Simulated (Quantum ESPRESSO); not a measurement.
**FePt3 (Isoferroplatinum): magnetism against volume**

How does volume change the magnetic state of FePt3 (Isoferroplatinum)?

Main program and level: Quantum ESPRESSO 7.5; PBE; plane waves with GBRV 1.5 PBE potentials, no spin-orbit coupling.

## (1) Set-up

Symmetry: Pm-3m, No. 221, cubic system. Conventional cell: a = 3.864 Å, b = 3.864 Å, c = 3.864 Å, α = 90.00°, β = 90.00°, γ = 90.00°. Nearest to Fe lie 12 Pt at 2.73 Å. Nearest to Pt lie 4 Fe at 2.73 Å and 8 Pt at 2.73 Å. Farther neighbours are not listed.

The cell comes from the Crystallography Open Database.

## (2) Volume 0.92, ferro +

All lengths scale alike; the factor is that of the volume. Atoms keep their fractional places. Seeded atoms are those given a starting moment.

Contents of pw.in:

```
&CONTROL
  calculation = 'scf'
  prefix = 'pwscf'
  outdir = './tmp'
  pseudo_dir = './pseudo'
  disk_io = 'nowf'
  tprnfor = .true.
  tstress = .true.
/
&SYSTEM
  ibrav = 0
  celldm(1) = 8
  nat = 4
  ntyp = 2
  ecutwfc = 40
  ecutrho = 280
  nbnd = 43
  occupations = 'smearing'
  smearing = 'fd'
  degauss = 0.00367493
  nspin = 2
  starting_magnetization(1) = 0.175
  starting_magnetization(2) = 0
/
&ELECTRONS
  conv_thr = 8d-09
  electron_maxstep = 150
  mixing_beta = 0.3
/
ATOMIC_SPECIES
Fe     55.8450 fe_pbe_v1.5.uspp.F.UPF
Pt    195.0840 pt_pbe_v1.4.uspp.F.UPF
CELL_PARAMETERS alat
   0.8877185059843    0.0000000000000    0.0000000000000
   0.0000000000000    0.8877185059843    0.0000000000000
   0.0000000000000    0.0000000000000    0.8877185059843
ATOMIC_POSITIONS crystal
Fe      0.0000000000    0.0000000000    0.0000000000
Pt      0.0000000000    0.5000000000    0.5000000000
Pt      0.5000000000    0.0000000000    0.5000000000
Pt      0.5000000000    0.5000000000    0.0000000000
K_POINTS automatic
8 8 8 0 0 0
```

Run with:

```bash
$ OMP_NUM_THREADS=1 mpirun -n 2 pw.x -nk 2 -in pw.in > pw.out
```

What it wrote:

```text
Program PWSCF v.7.5 starts

     Message from routine setup:
     using ibrav=0 with symmetry is DISCOURAGED, use correct ibrav instead

     K-points division:     npool     =       2
     Subspace diagonalization in iterative solution of the eigenvalue problem:

     bravais-lattice index     =            0
     lattice parameter (alat)  =       8.0000  a.u.
     unit-cell volume          =     358.1754 (a.u.)^3
     number of atoms/cell      =            4
     number of atomic types    =            2
     number of electrons       =        64.00
     number of Kohn-Sham states=           43
     kinetic-energy cutoff     =      40.0000  Ry
     charge density cutoff     =     280.0000  Ry
     scf convergence threshold =      8.0E-09
     mixing beta               =       0.3000
     number of iterations used =            8  plain     mixing
     Exchange-correlation=  SLA  PW   PBX  PBC
                           (   1   4   3   4   0   0   0)

     celldm(1)=   8.000000  celldm(2)=   0.000000  celldm(3)=   0.000000
     celldm(4)=   0.000000  celldm(5)=   0.000000  celldm(6)=   0.000000

     crystal axes: (cart. coord. in units of alat)
               a(1) = (   0.887719   0.000000   0.000000 )
               a(2) = (   0.000000   0.887719   0.000000 )
               a(3) = (   0.000000   0.000000   0.887719 )

     reciprocal axes: (cart. coord. in units 2 pi/alat)
               b(1) = (  1.126483  0.000000  0.000000 )
               b(2) = (  0.000000  1.126483  0.000000 )
               b(3) = (  0.000000  0.000000  1.126483 )

     PseudoPot. # 1 for Fe read from file:
     fe_pbe_v1.5.uspp.F.UPF
     Pseudo is Ultrasoft + core correction, Zval = 16.0

     PseudoPot. # 2 for Pt read from file:
     pt_pbe_v1.4.uspp.F.UPF
     Pseudo is Ultrasoft + core correction, Zval = 16.0

     atomic species   valence    mass     pseudopotential
     Fe               16.00    55.84500     Fe( 1.00)
     Pt               16.00   195.08400     Pt( 1.00)

     Starting magnetic structure
     atomic species   magnetization
     Fe              0.175
     Pt              0.000

     48 Sym. Ops., with inversion, found

   Cartesian axes

     site n.     atom                  positions (alat units)
         1        Fe     tau(   1) = (   0.0000000   0.0000000   0.0000000  )
         2        Pt     tau(   2) = (   0.0000000   0.4438593   0.4438593  )
         3        Pt     tau(   3) = (   0.4438593   0.0000000   0.4438593  )
         4        Pt     tau(   4) = (   0.4438593   0.4438593   0.0000000  )

     number of k points=    35  Fermi-Dirac smearing, width (Ry)=  0.0037
                       cart. coord. in units 2pi/alat
        k(    1) = (   0.0000000   0.0000000   0.0000000), wk =   0.0019531
        k(    2) = (   0.0000000   0.0000000   0.1408104), wk =   0.0117188
        k(    3) = (   0.0000000   0.0000000   0.2816208), wk =   0.0117188
        k(    4) = (   0.0000000   0.0000000   0.4224312), wk =   0.0117188
        k(    5) = (   0.0000000   0.0000000  -0.5632416), wk =   0.0058594
        [... 30 further k-points ...]

     Dense  grid:    28353 G-vectors     FFT dimensions: (  40,  40,  40)

     Smooth grid:    12197 G-vectors     FFT dimensions: (  30,  30,  30)

     Check: negative core charge=   -0.000014
     Generating pointlists ...
     new r_m :   0.2589 (alat units)  2.0714 (a.u.) for type    1
     new r_m :   0.2589 (alat units)  2.0714 (a.u.) for type    2

     Initial potential from superposition of free atoms

     starting charge      61.5000, renormalised to      64.0000

     negative rho (up, down):  2.806E-01 2.808E-01
     Starting wfcs are   49 randomized atomic wfcs

     Self-consistent Calculation

     iteration #  1     ecut=    40.00 Ry     beta= 0.30
     Davidson diagonalization with overlap
     ethr =  1.00E-02,  avg # of iterations =  3.5

     negative rho (up, down):  2.646E-01 2.642E-01

     total energy              =    -878.51116737 Ry
     estimated scf accuracy    <      13.22533501 Ry

     total magnetization       =     0.86 Bohr mag/cell
     absolute magnetization    =     0.90 Bohr mag/cell

     iteration #  2     ecut=    40.00 Ry     beta= 0.30
     Davidson diagonalization with overlap
     ethr =  1.00E-02,  avg # of iterations =  2.2

     negative rho (up, down):  2.650E-01 2.645E-01

     total energy              =    -880.85977111 Ry
     estimated scf accuracy    <      29.94122133 Ry

     total magnetization       =     0.21 Bohr mag/cell
     absolute magnetization    =     0.22 Bohr mag/cell

     [... further iterations left out ...]

     iteration # 17     ecut=    40.00 Ry     beta= 0.30
     Davidson diagonalization with overlap
     ethr =  5.92E-09,  avg # of iterations =  1.0

     negative rho (up, down):  2.604E-01 2.512E-01

     total energy              =    -882.44470313 Ry
     estimated scf accuracy    <       0.00000003 Ry

     total magnetization       =     4.03 Bohr mag/cell
     absolute magnetization    =     4.22 Bohr mag/cell

     iteration # 18     ecut=    40.00 Ry     beta= 0.30
     Davidson diagonalization with overlap
     ethr =  4.76E-11,  avg # of iterations =  3.3

     negative rho (up, down):  2.604E-01 2.512E-01

     Magnetic moment per site  (integrated on atomic sphere of radius R)
     atom   1 (R=0.259)  charge= 14.7549  magn=  3.0924
     atom   2 (R=0.259)  charge= 13.8287  magn=  0.3290
     atom   3 (R=0.259)  charge= 13.8287  magn=  0.3290
     atom   4 (R=0.259)  charge= 13.8287  magn=  0.3290

     End of self-consistent calculation

     [... lines left out ...]
     the Fermi energy is    24.0546 ev

!    total energy              =    -882.44470315 Ry
     estimated scf accuracy    <          7.6E-10 Ry
     smearing contrib. (-TS)   =      -0.00289629 Ry
     internal energy E=F+TS    =    -882.44180686 Ry

     The total energy is F=E-TS. E is the sum of the following terms:
     one-electron contribution =    -157.56056801 Ry
     hartree contribution      =     136.68294934 Ry
     xc contribution           =    -200.47360426 Ry
     ewald contribution        =    -661.09058393 Ry

     total magnetization       =     4.03 Bohr mag/cell
     absolute magnetization    =     4.22 Bohr mag/cell

     convergence has been achieved in  18 iterations

     negative rho (up, down):  2.604E-01 2.512E-01

     Forces acting on atoms (cartesian axes, Ry/au):

     atom    1 type  1   force =     0.00000000    0.00000000    0.00000000
     atom    2 type  2   force =     0.00000000    0.00000000    0.00000000
     atom    3 type  2   force =     0.00000000    0.00000000    0.00000000
     atom    4 type  2   force =     0.00000000    0.00000000    0.00000000

     Total force =     0.000000     Total SCF correction =     0.000000

     Computing stress (Cartesian axis) and pressure

     negative rho (up, down):  2.604E-01 2.512E-01
          total   stress  (Ry/bohr**3)                   (kbar)     P=      350.61
   0.00238339   0.00000000   0.00000000          350.61        0.00        0.00
   0.00000000   0.00238339   0.00000000            0.00      350.61        0.00
   0.00000000   0.00000000   0.00238339            0.00        0.00      350.61

=------------------------------------------------------------------------------=
   JOB DONE.
=------------------------------------------------------------------------------=
```

The job ended after 3.8 min (2 MPI ranks of Intel Xeon at 2.50GHz (Skylake/Cascade Lake), shared host; peak memory 0.3 GiB; 5.1 min of CPU time).

Spin moment in the atom's sphere by atom:

```tsv
atom	spin moment in the atom's sphere (μB)
Fe1	3.09
Pt2	0.33
Pt3	0.33
Pt4	0.33
```

Numbers from this step:

```yaml
smearing_term_ts: 0.03941 eV
pressure: 35.06 GPa
magnetization: 4.032 μB
absolute_magnetization: 4.218 μB
final_state: ferromagnetic
```

## (3) Volume 0.92, antiferro q=(0,1/2,1/2) +-

The wavevector q is in fractions of the reciprocal vectors of the crystal's primitive cell, as the cells of these inputs are built from it; moments change sign between cells as cos(2π q·R).

Contents of pw.in:

```
&CONTROL
  calculation = 'scf'
  prefix = 'pwscf'
  outdir = './tmp'
  pseudo_dir = './pseudo'
  disk_io = 'nowf'
  tprnfor = .true.
  tstress = .true.
/
&SYSTEM
  ibrav = 0
  celldm(1) = 8
  nat = 8
  ntyp = 3
  ecutwfc = 40
  ecutrho = 280
  nbnd = 79
  occupations = 'smearing'
  smearing = 'fd'
  degauss = 0.00367493
  nspin = 2
  starting_magnetization(1) = 0.175
  starting_magnetization(2) = -0.175
  starting_magnetization(3) = 0
/
&ELECTRONS
  conv_thr = 1.6d-08
  electron_maxstep = 150
  mixing_beta = 0.3
/
ATOMIC_SPECIES
Fe1    55.8450 fe_pbe_v1.5.uspp.F.UPF
Fe2    55.8450 fe_pbe_v1.5.uspp.F.UPF
Pt    195.0840 pt_pbe_v1.4.uspp.F.UPF
CELL_PARAMETERS alat
   0.8877185059843    0.0000000000000    0.0000000000000
   0.0000000000000    1.7754370119686    0.0000000000000
   0.0000000000000    0.8877185059843    0.8877185059843
ATOMIC_POSITIONS crystal
Fe1     0.0000000000    0.0000000000    0.0000000000
Fe2     0.0000000000    0.5000000000    0.0000000000
Pt      0.0000000000    0.0000000000    0.5000000000
Pt      0.0000000000    0.5000000000    0.5000000000
Pt      0.5000000000    0.7500000000    0.5000000000
Pt      0.5000000000    0.2500000000    0.5000000000
Pt      0.5000000000    0.2500000000    0.0000000000
Pt      0.5000000000    0.7500000000    0.0000000000
K_POINTS automatic
8 4 8 0 0 0
```

What it wrote:

```text
     [... lines left out ...]
Program PWSCF v.7.5 starts
     [... lines left out ...]
     number of atoms/cell      =            8
     [... lines left out ...]
     number of electrons       =       128.00
     number of Kohn-Sham states=           79
     kinetic-energy cutoff     =      40.0000  Ry
     charge density cutoff     =     280.0000  Ry
     scf convergence threshold =      1.6E-08
     [... lines left out ...]
     16 Sym. Ops., with inversion, found
     [... lines left out ...]
     number of k points=    45  Fermi-Dirac smearing, width (Ry)=  0.0037
     [... lines left out ...]
     iteration # 20     ecut=    40.00 Ry     beta= 0.30
     [... lines left out ...]
     Magnetic moment per site  (integrated on atomic sphere of radius R)
     atom   1 (R=0.259)  charge= 14.7536  magn=  3.1286
     atom   2 (R=0.259)  charge= 14.7541  magn= -3.1286
     atom   3 (R=0.259)  charge= 13.8277  magn= -0.0000
     atom   4 (R=0.259)  charge= 13.8284  magn= -0.0000
     atom   5 (R=0.259)  charge= 13.8227  magn= -0.0000
     atom   6 (R=0.259)  charge= 13.8227  magn= -0.0000
     atom   7 (R=0.259)  charge= 13.8227  magn=  0.0000
     atom   8 (R=0.259)  charge= 13.8227  magn=  0.0000
     [... lines left out ...]
     the Fermi energy is    24.0025 ev
!    total energy              =   -1764.90847704 Ry
     estimated scf accuracy    <          6.3E-09 Ry
     smearing contrib. (-TS)   =      -0.00334561 Ry
     [... lines left out ...]
     total magnetization       =     0.00 Bohr mag/cell
     absolute magnetization    =     6.83 Bohr mag/cell
     convergence has been achieved in  20 iterations
     [... lines left out ...]
     Total force =     0.000010     Total SCF correction =     0.000332
     [... lines left out ...]
          total   stress  (Ry/bohr**3)                   (kbar)     P=      339.25
     [... lines left out ...]
```

Run time: 21 min. Hardware: 2 MPI ranks; peak memory 0.7 GiB.

Spin moment in the atom's sphere by atom:

```tsv
atom	spin moment in the atom's sphere (μB)
Fe1	3.13
Fe2	-3.13
Pt3	0.00
Pt4	0.00
Pt5	0.00
Pt6	0.00
Pt7	0.00
Pt8	0.00
```

Read from the output:

* smearing term TS: 0.04552 eV
* pressure: 33.92 GPa
* magnetization: 0 μB
* absolute magnetization: 6.827 μB
* final state: antiferromagnetic

## (4) Volume 0.92, no spin polarisation

Contents of pw.in:

```
&CONTROL
  calculation = 'scf'
  prefix = 'pwscf'
  outdir = './tmp'
  pseudo_dir = './pseudo'
  disk_io = 'nowf'
  tprnfor = .true.
  tstress = .true.
/
&SYSTEM
  ibrav = 0
  celldm(1) = 8
  nat = 4
  ntyp = 2
  ecutwfc = 40
  ecutrho = 280
  nbnd = 42
  occupations = 'smearing'
  smearing = 'fd'
  degauss = 0.00367493
/
&ELECTRONS
  conv_thr = 8d-09
  electron_maxstep = 150
  mixing_beta = 0.3
/
ATOMIC_SPECIES
Fe     55.8450 fe_pbe_v1.5.uspp.F.UPF
Pt    195.0840 pt_pbe_v1.4.uspp.F.UPF
CELL_PARAMETERS alat
   0.8877185059843    0.0000000000000    0.0000000000000
   0.0000000000000    0.8877185059843    0.0000000000000
   0.0000000000000    0.0000000000000    0.8877185059843
ATOMIC_POSITIONS crystal
Fe      0.0000000000    0.0000000000    0.0000000000
Pt      0.0000000000    0.5000000000    0.5000000000
Pt      0.5000000000    0.0000000000    0.5000000000
Pt      0.5000000000    0.5000000000    0.0000000000
K_POINTS automatic
8 8 8 0 0 0
```

What it wrote:

```text
     [... lines left out ...]
Program PWSCF v.7.5 starts
     [... lines left out ...]
     number of atoms/cell      =            4
     [... lines left out ...]
     number of electrons       =        64.00
     number of Kohn-Sham states=           42
     kinetic-energy cutoff     =      40.0000  Ry
     charge density cutoff     =     280.0000  Ry
     scf convergence threshold =      8.0E-09
     [... lines left out ...]
     48 Sym. Ops., with inversion, found
     [... lines left out ...]
     number of k points=    35  Fermi-Dirac smearing, width (Ry)=  0.0037
     [... lines left out ...]
     iteration # 18     ecut=    40.00 Ry     beta= 0.30
     [... lines left out ...]
     the Fermi energy is    23.8356 ev
!    total energy              =    -882.38524698 Ry
     estimated scf accuracy    <          6.4E-09 Ry
     smearing contrib. (-TS)   =      -0.00439607 Ry
     [... lines left out ...]
     convergence has been achieved in  18 iterations
     [... lines left out ...]
     Total force =     0.000000     Total SCF correction =     0.000000
     [... lines left out ...]
          total   stress  (Ry/bohr**3)                   (kbar)     P=      242.91
     [... lines left out ...]
```

Run time: 86 s. Hardware: 2 MPI ranks; peak memory 0.23 GiB; 2.5 min of CPU time.

This step gave:

- smearing term TS: 0.05981 eV
- pressure: 24.29 GPa
- final state: non-magnetic (no spin polarisation)

## (5) Volume 1.08, ferro +

Edit pw.in of step 4 so:

```diff
@@ -16,3 +16,3 @@
   ecutrho = 280
-  nbnd = 42
+  nbnd = 43
   occupations = 'smearing'
@@ -20,2 +20,5 @@
   degauss = 0.00367493
+  nspin = 2
+  starting_magnetization(1) = 0.175
+  starting_magnetization(2) = 0
 /
@@ -30,5 +33,5 @@
 CELL_PARAMETERS alat
-   0.8877185059843    0.0000000000000    0.0000000000000
-   0.0000000000000    0.8877185059843    0.0000000000000
-   0.0000000000000    0.0000000000000    0.8877185059843
+   0.9364557262432    0.0000000000000    0.0000000000000
+   0.0000000000000    0.9364557262432    0.0000000000000
+   0.0000000000000    0.0000000000000    0.9364557262432
 ATOMIC_POSITIONS crystal
```

What it wrote:

```text
     [... lines left out ...]
Program PWSCF v.7.5 starts
     [... lines left out ...]
     number of atoms/cell      =            4
     [... lines left out ...]
     number of electrons       =        64.00
     number of Kohn-Sham states=           43
     kinetic-energy cutoff     =      40.0000  Ry
     charge density cutoff     =     280.0000  Ry
     scf convergence threshold =      8.0E-09
     [... lines left out ...]
     48 Sym. Ops., with inversion, found
     [... lines left out ...]
     number of k points=    35  Fermi-Dirac smearing, width (Ry)=  0.0037
     [... lines left out ...]
     iteration # 19     ecut=    40.00 Ry     beta= 0.30
     [... lines left out ...]
     Magnetic moment per site  (integrated on atomic sphere of radius R)
     atom   1 (R=0.273)  charge= 14.7459  magn=  3.4012
     atom   2 (R=0.273)  charge= 14.1122  magn=  0.3834
     atom   3 (R=0.273)  charge= 14.1122  magn=  0.3834
     atom   4 (R=0.273)  charge= 14.1122  magn=  0.3834
     [... lines left out ...]
     the Fermi energy is    19.5460 ev
!    total energy              =    -882.48875239 Ry
     estimated scf accuracy    <          1.3E-09 Ry
     smearing contrib. (-TS)   =      -0.00280595 Ry
     [... lines left out ...]
     total magnetization       =     4.48 Bohr mag/cell
     absolute magnetization    =     4.70 Bohr mag/cell
     convergence has been achieved in  19 iterations
     [... lines left out ...]
     Total force =     0.000000     Total SCF correction =     0.000000
     [... lines left out ...]
          total   stress  (Ry/bohr**3)                   (kbar)     P=      -91.60
     [... lines left out ...]
```

Run time: 2 min. Hardware: 2 MPI ranks; peak memory 0.33 GiB; 3.9 min of CPU time.

Numbers from this step:

```yaml
smearing_term_ts: 0.03818 eV
pressure: -9.16 GPa
magnetization: 4.479 μB
absolute_magnetization: 4.702 μB
final_state: ferromagnetic
largest_moment: 3.401 μB
```

## (6) What a mistake does

As a test, an input with a fault in it is run.

Edit pw.in of step 5 so:

```diff
@@ -11,3 +11,2 @@
   ibrav = 0
-  celldm(1) = 8
   nat = 4
@@ -23,6 +22,5 @@
   starting_magnetization(2) = 0
-/
 &ELECTRONS
   conv_thr = 8d-09
-  electron_maxstep = 150
+  electron_maxstep = 60
   mixing_beta = 0.3
@@ -32,6 +30,6 @@
 Pt    195.0840 pt_pbe_v1.4.uspp.F.UPF
-CELL_PARAMETERS alat
-   0.9364557262432    0.0000000000000    0.0000000000000
-   0.0000000000000    0.9364557262432    0.0000000000000
-   0.0000000000000    0.0000000000000    0.9364557262432
+CELL_PARAMETERS angstrom
+   3.8640000000    0.0000000000    0.0000000000
+   0.0000000000    3.8640000000    0.0000000000
+   0.0000000000    0.0000000000    3.8640000000
 ATOMIC_POSITIONS crystal
```

What it wrote:

```text
     [... lines left out ...]
Program PWSCF v.7.5 starts
     Error in routine  read_namelists (1):
      bad line in namelist &system: "&ELECTRONS" (error could be in the previous line)
 %%%%%%%%%%%%%%%%%%%%%%%%%%%%%%%%%%%%%%%%%%%%%%%%%%%%%%%%%%%%%%%%%%%%%%%%%%%%%%
     stopping ...
```

Run time: 0.94 s. Hardware: 2 MPI ranks; peak memory 0.05 GiB.

The input was rejected at the start.

The program's message: “read_namelists (1): bad line in namelist &system: "&ELECTRONS" (error could be in the previous line)”

The fault put into the input: a namelist without its slash.

## (7) All points

The runs not shown differ from these in the moved quantity alone.

States, by row:

```tsv
volume	ferro +	antiferro q=(0,1/2,1/2) +-	no spin polarisation
0.92	ferromagnetic	antiferromagnetic	non-magnetic
0.96	ferromagnetic	antiferromagnetic	non-magnetic
1	ferromagnetic	antiferromagnetic	non-magnetic
1.04	ferromagnetic	antiferromagnetic	non-magnetic
1.08	ferromagnetic	antiferromagnetic	non-magnetic
```

The largest site moment by volume:

```tsv
volume (factor)	ferro + (μB)	antiferro q=(0,1/2,1/2) +- (μB)
0.9200	3.09	3.13
0.9600	3.20	3.22
1.0000	3.28	3.30
1.0400	3.34	3.36
1.0800	3.40	3.42
```

Table of energy less that of the parallel start by volume; values in meV a seeded atom:

```tsv
volume (factor)	antiferro q=(0,1/2,1/2) +-	no spin polarisation
0.9200	-130	809
0.9600	-113	959
1.0000	-96.2	1100
1.0400	-80.4	1230
1.0800	-65.5	1350
```

Energy over the lowest against volume; values in meV an atom:

```tsv
volume (factor)	ferro +	antiferro q=(0,1/2,1/2) +-	no spin polarisation
0.9200	187	155	389
0.9600	86.0	57.8	326
1.0000	33.7	9.64	309
1.0400	20.1	0	328
1.0800	37.2	20.8	375
```

## (8) Outcome

| Property | Result |
| --- | --- |
| moment, parallel start | 3.09 to 3.40 μB |
| states met from these starts | antiferromagnetic and ferromagnetic |

What this shows: The moment of the parallel start goes from 3.09 μB at 0.92 to 3.40 μB at 1.08. The net moment of the cell goes from 4.03 to 4.48 μB. The radius of the spheres follows the nearest distance, so part of the change of the site moments is the spheres'. The largest moment of the start antiferro q=(0,1/2,1/2) +- lies between 3.13 and 3.42 μB. The start antiferro q=(0,1/2,1/2) +- lies under the parallel one at every finished point, by 65.5 to 130 meV a seeded atom.

[Logs and program files are shortened in this print: banners, set-up blocks, solver, clock and traceback lines can be left out without a mark of their own.]

[Logs are printed without paths, hosts, clocks, repeated set-up lines and the standing remarks that a program may print on its own settings, such as how far it seeks lower states.]

[Hosts, paths, dates, database ids (printed as entryN), source tags and the programs' standing remarks are cut or masked in the printed files.]

[Where a cell is said to come from a database of computed structures, the database is the Materials Project.]
